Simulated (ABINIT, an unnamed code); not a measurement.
TlCl (Pm-3m), treated twice.

The database entry behind the starting cell differs from later determinations by our own check (0.1 to 0.3 % short, probably kX units), so it need not match the best structure at ambient conditions.

```xyz
2
Lattice="3.8340 0.0000 0.0000 0.0000 3.8340 0.0000 0.0000 0.0000 3.8340" Properties=species:S:1:pos:R:3 pbc="T T T"
Tl    0.0000    0.0000    0.0000
Cl    1.9170    1.9170    1.9170
```

The cell and positions come from the Crystallography Open Database and are kept as given unless a step says otherwise. Spin-orbit coupling is left out unless a run names it.

The first (ABINIT, G0W0 on PBE, norm-conserving files, 4×4×4 mesh, 82 bands, screening to 141.5 eV, Godby-Needs plasmon pole) moved the gap on the mesh from 2.08 eV to 3.22 eV.

**Question.** What gap does the second give (ABINIT, G0W0 on PBE, norm-conserving files, 4×4×4 mesh, 82 bands, screening to 141.5 eV, von der Linden-Horsch plasmon pole)?

3.24 eV, that is +0.02 eV from the first. These two treatments agree here; that need not hold for other pole counts or grids.

In the G0W0 run levels were corrected at 2 k points alone, so a gap called «on the mesh» is the least over those, and an edge elsewhere would be missed.

The 4×4×4 mesh is coarse for this cell, which bears on the long-range parts of exchange and screening.

Wall times in the study that this comes from, which may hold more runs than are used here (ABINIT, PBE, TlCl, 2 atoms, cutoff 34 Ha), all on 4 MPI ranks of Arm Neoverse V1, shared host:

| run | k-mesh | bands | screening cutoff | frequencies | runs | wall time |
| --- | --- | --- | --- | --- | --- | --- |
| SCF | 6×6×6 | – | – | – | 1 | 14 s |
| states at fixed density | 4×4×4 | 190 | – | – | 1 | 1.7 min |
| screening | 4×4×4 | 82 | 5.2 Ha | plasmon pole | 1 | 30 s |
| G0W0 self-energy | 4×4×4 | 82 | 5.2 Ha | plasmon pole | 2 | 6 to 10 s each |

Each time is that of one step. Some steps read the files of earlier runs, which need not all be listed here.

[Paths, hosts, dates, memory and timing lines, banners, echoed tables and standing remarks are left out of the program output.]

[Logs are printed without paths, hosts, clocks, repeated set-up lines and the standing remarks that a program may print on its own settings, such as how far it seeks lower states.]

[Runs of the session that timed out or met a known fault of the program may be left out.]

[Hosts, paths, dates, database ids (printed as entryN), source tags and the programs' standing remarks are cut or masked in the printed files.]

[G0W0 gaps are taken among the corrected bands and points alone; a level outside them can change the order at an edge.]

[Where the unnamed code stands beside ABINIT at settings called matched, ABINIT's density can come from a denser mesh and the files from another edition; pairs whose starting gaps differed by over 0.03 eV were left out, so agreement reads better than it is.]
